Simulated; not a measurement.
# SnO2 (P4_2/mnm):V_O, thermodynamic levels from a 72-atom cell

Wanted: the transition levels of a vacancy in SnO2 (P4_2/mnm), from a cell of 72 host atoms with 1 O taken out.

Method: place-levels on r2SCAN runs: charge-transition levels and formation energies with image-charge correction and potential alignment at the atomic sites; PAW set soft_1.

**Measured values to reproduce.**

For SnO2, rutile (undoped SnO2, literature value), “Effect of Cu F Co-doping on the Properties of AgSnO2 Contact” (2019, pmc:6679235) quotes earlier work: band gap (band gap of intrinsic SnO2, quoted experimental value) 3.6 eV [Literature value cited in passing in the theory part; measurement method, temperature and …].

**1. The starting structure**

The cell holds 71 atoms: 24 Sn and 47 O. Its edges and angles: a = 9.516 Å, b = 9.516 Å, c = 9.602 Å, α = 90.0°, β = 90.0°, γ = 90.0°. It derives from SnO2 (space group P4_2/mnm). Nearest the centre at fractional (0.403, 0.597, 0.500): Sn25 at 2.06 Å, Sn61 at 2.07 Å, Sn67 at 2.07 Å, O44 at 2.61 Å, O70 at 2.92 Å, O64 at 2.92 Å, O18 at 2.92 Å, O12 at 2.92 Å.

Known beforehand: the electronic dielectric constant, (4.60, 4.60, 4.91), and the static one, (13.48, 13.48, 10.42), from a response run on this crystal (DFPT, PBEsol) at that run's own cell.

The cell's shortest repeat is 9.5 Å.

**2. Charge states**

Levels follow from differences of total energies between charge states, each relaxed by itself.

Each atom starts 0.05 Å or so off its site in a random direction: a symmetric start keeps its symmetry, and would miss off-centre moves and Jahn–Teller distortions. Forces are taken at one point at (¼, ¼, ¼). The cell holds 1 electron more than the neutral one, with a uniform background that keeps it neutral on the whole. The electron count is odd, so at least one spin is unpaired; this run locks the moment at 1 μB.

The sampling was tested on the host first: at the k-points planned (1x1x1 shifted 0.25 0.25 0.25) its energy lies 0.000 eV an atom from the dense-mesh value, under the bound of 0.02 eV set for this test; that bounds the host's error, not the defect's.

One state's input; the others differ in charge, spin, start and seed, and in occupations where the table says so.

qm1_M1.relax/input.yaml

```yaml
crystal:
  lattice:
    - [9.51550307, 0.0, 0.0]
    - [0.0, 9.51550307, 0.0]
    - [0.0, 0.0, 9.60204439]
  atoms:
    - { symbol: Sn, position: [0.25, 0.25, 0.16666667] }
    - { symbol: Sn, position: [0.0, 0.0, 0.0] }
[... 4 atom lines left out ...]
    - { symbol: Sn, position: [0.25, 0.25, 0.5] }
[... 1 atom line left out ...]
    - { symbol: O, position: [0.09702862, 0.40297138, 0.5] }
[... 2 atom lines left out ...]
    - { symbol: O, position: [0.34702862, 0.34702862, 0.33333333] }
[... 5 atom lines left out ...]
    - { symbol: O, position: [0.34702862, 0.34702862, 0.66666667] }
    - { symbol: Sn, position: [0.25, 0.75, 0.16666667] }
[... 2 atom lines left out ...]
    - { symbol: O, position: [0.40297138, 0.59702862, 0.16666667] }
[... 2 atom lines left out ...]
    - { symbol: Sn, position: [0.25, 0.75, 0.5] }
[... 2 atom lines left out ...]
    - { symbol: O, position: [0.15297138, 0.65297138, 0.33333333] }
    - { symbol: O, position: [0.34702862, 0.84702862, 0.33333333] }
    - { symbol: Sn, position: [0.25, 0.75, 0.83333333] }
[... 2 atom lines left out ...]
    - { symbol: O, position: [0.40297138, 0.59702862, 0.83333333] }
    - { symbol: O, position: [0.15297138, 0.65297138, 0.66666667] }
    - { symbol: O, position: [0.34702862, 0.84702862, 0.66666667] }
[... 8 atom lines left out ...]
    - { symbol: O, position: [0.59702862, 0.40297138, 0.5] }
[... 15 atom lines left out ...]
    - { symbol: Sn, position: [0.75, 0.75, 0.5] }
    - { symbol: Sn, position: [0.5, 0.5, 0.33333333] }
    - { symbol: O, position: [0.59702862, 0.90297138, 0.5] }
[... 1 atom line left out ...]
    - { symbol: O, position: [0.65297138, 0.65297138, 0.33333333] }
[... 2 atom lines left out ...]
    - { symbol: Sn, position: [0.5, 0.5, 0.66666667] }
[... 2 atom lines left out ...]
    - { symbol: O, position: [0.65297138, 0.65297138, 0.66666667] }
    - { symbol: O, position: [0.84702862, 0.84702862, 0.66666667] }
  host:
    repeats: [2, 2, 3]
    atoms:
      - { symbol: Sn, position: [0.5, 0.5, 0.5] }
      - { symbol: Sn, position: [0.0, 0.0, 0.0] }
      - { symbol: O, position: [0.19405723, 0.80594277, 0.5] }
      - { symbol: O, position: [0.80594277, 0.19405723, 0.5] }
      - { symbol: O, position: [0.30594277, 0.30594277, 0.0] }
      - { symbol: O, position: [0.69405723, 0.69405723, 0.0] }
total_charge: -1
basis:
  ecutwfc: 500
  xc_grid: 2
hamiltonian:
  xc: r2scan
  pseudopotentials: { kind: paw, paw: { folder: soft_1 } }
kpoints:
  mp_grid: { grid: [1, 1, 1], shift: [0.25, 0.25, 0.25] }
magnetization:
  spin_polarized: true
  initial_magnetization: 1
  spin_locking: { lock_magnetization: hard }
scf:
  occupations: { method: fixed }
  max_iter: 60
output:
  forces: true
  charged_corrections:
    epsilon: [4.6, 4.6, 4.91]
    static_epsilon: [13.48, 13.48, 10.42]
    defect_position: [0.402971, 0.597029, 0.5]
relax:
  f_tol: 0.02
  max_steps: 80
  random_displacement: { amplitude: 0.05, seed: 6417 }
checkpoint:
  write: "../qm1_M1.relax.run"
  compress: false
  write_wavefunctions: true
  write_every: 100000
```

Run with:

```bash
$ dft run input.yaml --threads 4 --pin off --max-ram 15073MiB --backend cpu --events-out ev --progress --plain --runs-dir out
```

The relaxed structure is kept and the sampling changed to a 2×2×2 shifted mesh.

The run of this state that the levels use, under r2SCAN:

qm1_M1.point/input.yaml

```yaml
crystal:
  checkpoint: "../qm1_M1.relax.run"
  host: checkpoint
total_charge: -1
basis:
  ecutwfc: 500
  xc_grid: 2
hamiltonian:
  xc: r2scan
  pseudopotentials: { kind: paw, paw: { folder: soft_1 } }
kpoints:
  mp_grid: { grid: [2, 2, 2], shift: [0.5, 0.5, 0.5] }
magnetization:
  spin_polarized: true
  initial_magnetization: 1
  spin_locking: { lock_magnetization: hard }
scf:
  occupations: { method: fermi_dirac, width: 0.01 }
  max_iter: 60
output:
  forces: true
  eigenvalues: true
  charged_corrections:
    epsilon: [4.6, 4.6, 4.91]
    static_epsilon: [13.48, 13.48, 10.42]
    defect_position: [0.402971, 0.597029, 0.5]
  eigenstates: { localisation: true }
  populations: true
  efg: {}
checkpoint:
  read: "../qm1_M1.relax.run"
  write: "../qm1_M1.point.run"
  compress: false
  write_wavefunctions: false
  write_every: 100000
```

Relaxations under r2SCAN at one point at (¼, ¼, ¼); times on 4 threads of Arm Neoverse V2, shared host:

| charge | moment (μB) | occupations | outcome | steps | largest displacement against the far atoms (Å) | time |
| --- | --- | --- | --- | --- | --- | --- |
| −1 | 1 | fixed | converged | 6 | 0.10 | 6 min |
| 0 | 0 | fixed | converged | 4 | 0.06 | 2 min |
| +1 | 1 | fixed | converged | 4 | 0.11 | 4.3 min |
| +2 | 0 | fixed | converged | 6 | 0.23 | 2.6 min |

Single points under r2SCAN at a 2×2×2 shifted mesh; times on 4 threads of Arm Neoverse V2, shared host:

| charge | moment (μB) | occupations | outcome | time |
| --- | --- | --- | --- | --- |
| −1 | 1 | fermi-dirac | converged | 5.8 min |
| 0 | 0 | fermi-dirac | converged | 2.7 min |
| +1 | 1 | fermi-dirac | converged | 5.8 min |
| +2 | 0 | fermi-dirac | converged | 2.2 min |

Distances (Å) from the ideal centre to the nearest atoms after relaxation with r2SCAN:

| charge | moment (μB) | 1. | 2. | 3. | 4. | 5. | 6. |
| --- | --- | --- | --- | --- | --- | --- | --- |
| −1 | 1 | Sn 1.97 | Sn 1.98 | Sn 2.02 | O 2.62 | O 2.88 | O 2.88 |
| 0 | 0 | Sn 2.01 | Sn 2.01 | Sn 2.02 | O 2.62 | O 2.88 | O 2.89 |
| +1 | 1 | Sn 2.15 | Sn 2.15 | Sn 2.17 | O 2.57 | O 2.84 | O 2.85 |
| +2 | 0 | Sn 2.28 | Sn 2.29 | Sn 2.29 | O 2.48 | O 2.81 | O 2.81 |

**3. Levels against the band edges, r2SCAN**

A charged cell interacts with its images and the background, and its potential has another zero than the host's. place-levels removes the first by a point-charge model, screened by the static dielectric constant since the ions have relaxed around the charge, and the second by comparing potentials at atoms far from the defect.

The host is a run of the defect-free crystal in the same cutoffs, grids and k-points, so that basis and sampling errors cancel in part in the differences. The host is run in a cell of 6 atoms on a matching mesh. Its band edges are searched through the zone by a band path, so the gap is smaller than, or equal to, that on the mesh. Chemical potentials are energies per atom of O (O2 molecule), run with the same functional and cutoff.

levels.point.yaml

```yaml
host:
  run: host.point.run
states: [qm1_M1.point.run, q0.point.run, qp1_M1.point.run, qp2.point.run]
geometry_from:
  qm1_M1.point.run: qm1_M1.relax.run
  q0.point.run: q0.relax.run
  qp1_M1.point.run: qp1_M1.relax.run
  qp2.point.run: qp2.relax.run
  host.point.run: host.relax.run
chemical_potentials:
  O:
    energy: -565.989614
    dataset: <sha256 of the dataset>
epsilon: [4.6, 4.6, 4.91]
static_epsilon: [13.48, 13.48, 10.42]
vertical:
  - { from: qm1_M1.point.run, to: qm1_M1.point_neutral.run }
  - { from: qp1_M1.point.run, to: qp1_M1.point_neutral.run }
  - { from: qp2.point.run, to: qp2.point_neutral.run }
```

Run with:

```bash
$ dft place-levels levels.point.yaml -- --threads 4 --pin off --max-ram 15073MiB
```

Numbers of over 12 decimals in the logs are rounded to 6 here.

What it wrote:

```text
[... repeated set-up lines and file paths are left out, and long positions are rounded to six places ...]
(+2/+1) 1.432 eV above the valence edge, 0.363 eV under the conduction edge
(+1/0) 1.552 eV above the valence edge, 0.244 eV under the conduction edge
(0/-1) 1.820 eV above the valence edge (+3.124 eV without the band-filling correction), in the conduction band
formation energy of charge +2: +1.575 eV with the Fermi level at the valence edge
formation energy of charge +1: +3.008 eV with the Fermi level at the valence edge
formation energy of charge 0: +4.559 eV with the Fermi level at the valence edge
formation energy of charge -1: +6.380 eV with the Fermi level at the valence edge
vertical -1 to 0: no energy, since no alignment is typed
  the change from vertical[0].from (qm1_M1.point.run) to vertical[0].to (qm1_M1.point_neutral.run): by its potential at epsilon [4.6, 4.6, 4.91] it stands at 0.345 0.655 0.499, with an rms radius of about 6.3 Å (3.6 3.6 3.8 Å across the planes of the cell's [...]
vertical +1 to 0: no energy, since no alignment is typed
  the change from vertical[1].from (qp1_M1.point.run) to vertical[1].to (qp1_M1.point_neutral.run): by its potential at epsilon [4.6, 4.6, 4.91] it stands at 0.418 0.582 0.500, with an rms radius of about 3.4 Å (1.9 1.9 2.0 Å across the planes of the cell's [...]
vertical +2 to 0: no energy, since no alignment is typed
  the change from vertical[2].from (qp2.point.run) to vertical[2].to (qp2.point_neutral.run): by its potential at epsilon [4.6, 4.6, 4.91] it stands at 0.420 0.580 0.499, with an rms radius of about 4.0 Å (2.2 2.2 2.4 Å across the planes of the cell's [...]
  edges by r2scan, gap 1.795 eV; the host is sampled to repeats of 26.91 Å
  the defect's cells are sampled to repeats of 26.91 Å, like sampling
  charge +2: -171681.1193 eV with its correction of +0.415 eV, at epsilon [13.48, 13.48, 10.42], aligned at sites: -0.1364 eV, mean over 39 atomic sites at or beyond 4.76 Å from the defect at [0.4030, 0.5970, 0.5000], with +0.000000 for the charge's moments [...]
  charge +1: -171670.7533 eV with its correction of +0.069 eV, at epsilon [13.48, 13.48, 10.42], aligned at sites: -0.1033 eV, mean over 39 atomic sites at or beyond 4.76 Å from the defect at [0.4030, 0.5970, 0.5000], with +0.000000 for the charge's moments [...]
  charge 0: +0.000 eV for its dipole among its images, +0.000 omitted
  charge -1: -171648.2109 eV with its correction of +0.170 eV, at epsilon [13.48, 13.48, 10.42], aligned at sites: +0.0021 eV, mean over 39 atomic sites at or beyond 4.76 Å from the defect at [0.4030, 0.5970, 0.5000], with +0.000000 for the charge's moments [...]
  of states[3] (qp2.point.run): it parts from the run at its places by a charge that spreads by about 2.4 Å along one vector (1.7 Å or more is wide), by its potential at epsilon [4.6, 4.6, 4.91], taken for that of held ions (one typed too small widens it), [...]
  of states[2] (qp1_M1.point.run): it parts from the run at its places by a charge that spreads by about 2 Å along one vector (1.7 Å or more is wide), by its potential at epsilon [4.6, 4.6, 4.91], taken for that of held ions (one typed too small widens it), [...]
  of states[1] (q0.point.run): its displacements don't fall off away from the defect: farther atoms stand 0.011 Å off the host's places. [...]
  of states[0] (qm1_M1.point.run): it parts from the run at its places by a charge that spreads by about 3.8 Å along one vector (1.7 Å or more is wide), by its potential at epsilon [4.6, 4.6, 4.91], taken for that of held ions (one typed too small widens it), [...]
  of vertical[0].from (qm1_M1.point.run): its displacements don't fall off away from the defect: farther atoms stand 0.015 Å off the host's places. [...]
  of vertical[0].to (qm1_M1.point_neutral.run): its displacements don't fall off away from the defect: farther atoms stand 0.015 Å off the host's places. [...]
  of vertical[1].from (qp1_M1.point.run): its displacements don't fall off away from the defect: farther atoms stand 0.022 Å off the host's places. [...]
  of vertical[1].to (qp1_M1.point_neutral.run): its displacements don't fall off away from the defect: farther atoms stand 0.022 Å off the host's places. [...]
  of vertical[2].from (qp2.point.run): its displacements don't fall off away from the defect: farther atoms stand 0.047 Å off the host's places. [...]
  of vertical[2].to (qp2.point_neutral.run): its displacements don't fall off away from the defect: farther atoms stand 0.047 Å off the host's places. [...]
```

Wall time 0.39 s (4 threads of Arm Neoverse V2, shared host).

Under r2SCAN the gap is 1.80 eV, (+2/+1) 1.43, (+1/0) 1.55, (0/−1) 1.82 (outside the gap) (with band filling) eV.

Levels between the charges placed, in eV above the valence top:

|  | gap (eV) | (+2/+1) | (+1/0) | (0/−1) |
| --- | --- | --- | --- | --- |
| r2SCAN | 1.80 | 1.43 | 1.55 | 1.82 |

Corrections by state:

| charge | moment (μB) | image terms and alignment (eV) | band filling (eV) | ε used | over the lowest of its charge, as the program ranks them, band filling apart (eV) |
| --- | --- | --- | --- | --- | --- |
| +2 | 0.0 | 0.415 | - | principal values (10.42, 13.48, 13.48) | 0.000 |
| +1 | 1.0 | 0.069 | - | principal values (10.42, 13.48, 13.48) | 0.000 |
| 0 | 0.0 | 0.000 | - | - | 0.000 |
| −1 | 1.0 | 0.170 | -1.303 | principal values (10.42, 13.48, 13.48) | 0.000 |

The charged structures listed were also run neutral, and place-levels reads from each pair, by the potential or the spins, how wide the charge is by which they differ; that can be the carrier of either run.

| charge | rms radius (Å) | spread where it is widest against the cell (Å) | wide from (Å) | reading |
| --- | --- | --- | --- | --- |
| +2 | 4.0 | 2.37 | 1.66 | wide |
| +1 | 3.4 | 2.03 | 1.66 | wide |
| −1 | 6.3 | 3.77 | 1.66 | wide |

The neutral runs of these pairs need not share the spin of the lowest neutral state, and very wide values only mean spread over the cell.

From the program's caveats on the states, each cut to its opening words:

- charge +2: it parts from the run at its places by a charge that spreads by about 2.4 Å along one vector (1.7 Å or more is wide), by its potential at epsilon [4.6, 4.6, [...]
- charge +2: its displacements don't fall off away from the defect: farther atoms stand 0.047 Å off the host's places
- charge +1 (1 μB): it parts from the run at its places by a charge that spreads by about 2 Å along one vector (1.7 Å or more is wide), by its potential at epsilon [4.6, 4.6, [...]
- charge +1 (1 μB): its displacements don't fall off away from the defect: farther atoms stand 0.022 Å off the host's places
- charge +1 (1 μB), −1 (1 μB): flagged: stability check not made
- charge 0: its displacements don't fall off away from the defect: farther atoms stand 0.011 Å off the host's places
- charge −1 (1 μB): it parts from the run at its places by a charge that spreads by about 3.8 Å along one vector (1.7 Å or more is wide), by its potential at epsilon [4.6, 4.6, [...]
- charge −1 (1 μB): a band-filling correction moves a carrier to the host's band edge, which changes its energy by -1.303 eV
- charge −1 (1 μB): its displacements don't fall off away from the defect: farther atoms stand 0.015 Å off the host's places
- charge −1 (1 μB): its moments are held at its close (magnetization.spin_locking), by a field of 0.022 eV a Bohr magneton, and its energy and levels are of the state that this [...]

The host's formation energy from the elements is -1.867 eV per atom; it sets how far the chemical potentials can move.

Limit set by the element alone; other compounds of these elements are not counted. Chemical potentials from the elements' reference states: O 0.00 eV, Sn -5.60 eV. Formation energy by charge state (O-rich; gap 1.80 eV):

| charge | at valence top (eV) | at conduction bottom (eV) | correction included (eV) |
| --- | --- | --- | --- |
| +2 | 1.58 | 5.17 | 0.41 |
| +1 | 3.01 | 4.80 | 0.07 |
| 0 | 4.56 | 4.56 | 0.00 |
| −1 | 6.38 | 4.58 | -1.13 |

| Fermi level (eV) | lowest formation energy (eV) |
| --- | --- |
| 0.00 | 1.58 |
| 0.16 | 1.90 |
| 0.33 | 2.23 |
| 0.49 | 2.55 |
| 0.65 | 2.88 |
| 0.82 | 3.21 |
| 0.98 | 3.54 |
| 1.14 | 3.86 |
| 1.31 | 4.19 |
| 1.47 | 4.48 |
| 1.63 | 4.56 |
| 1.80 | 4.56 |

Limit set by the element alone; other compounds of these elements are not counted. Chemical potentials from the elements' reference states: Sn 0.00 eV, O -2.80 eV. Formation energy by charge state (Sn-rich; gap 1.80 eV):

| charge | at valence top (eV) | at conduction bottom (eV) | correction included (eV) |
| --- | --- | --- | --- |
| +2 | -1.23 | 2.37 | 0.41 |
| +1 | 0.21 | 2.00 | 0.07 |
| 0 | 1.76 | 1.76 | 0.00 |
| −1 | 3.58 | 1.78 | -1.13 |

```json
{"Fermi level (eV)": "0.00", "lowest formation energy (eV)": "-1.23"}
{"Fermi level (eV)": "0.16", "lowest formation energy (eV)": "-0.90"}
{"Fermi level (eV)": "0.33", "lowest formation energy (eV)": "-0.57"}
{"Fermi level (eV)": "0.49", "lowest formation energy (eV)": "-0.25"}
{"Fermi level (eV)": "0.65", "lowest formation energy (eV)": "0.08"}
{"Fermi level (eV)": "0.82", "lowest formation energy (eV)": "0.41"}
{"Fermi level (eV)": "0.98", "lowest formation energy (eV)": "0.73"}
{"Fermi level (eV)": "1.14", "lowest formation energy (eV)": "1.06"}
{"Fermi level (eV)": "1.31", "lowest formation energy (eV)": "1.39"}
{"Fermi level (eV)": "1.47", "lowest formation energy (eV)": "1.68"}
{"Fermi level (eV)": "1.63", "lowest formation energy (eV)": "1.76"}
{"Fermi level (eV)": "1.80", "lowest formation energy (eV)": "1.76"}
```

[end of part 1 of 2]

[Logs are printed without paths, hosts, clocks, repeated set-up lines and the standing remarks that a program may print on its own settings, such as how far it seeks lower states.]

[Hosts, paths, dates, database ids (printed as entryN), source tags and the programs' standing remarks are cut or masked in the printed files.]

[Where a table of states has a column of steps, it counts the stored structures, which are thinned; the runs took as many ionic steps or more.]

[A defect's name tells the site on which it was built; relaxed atoms can leave that site.]

[For some hosts the program warned that the k-mesh of the response run may be too coarse for force constants and the static dielectric constant; such warnings are not shown here.]
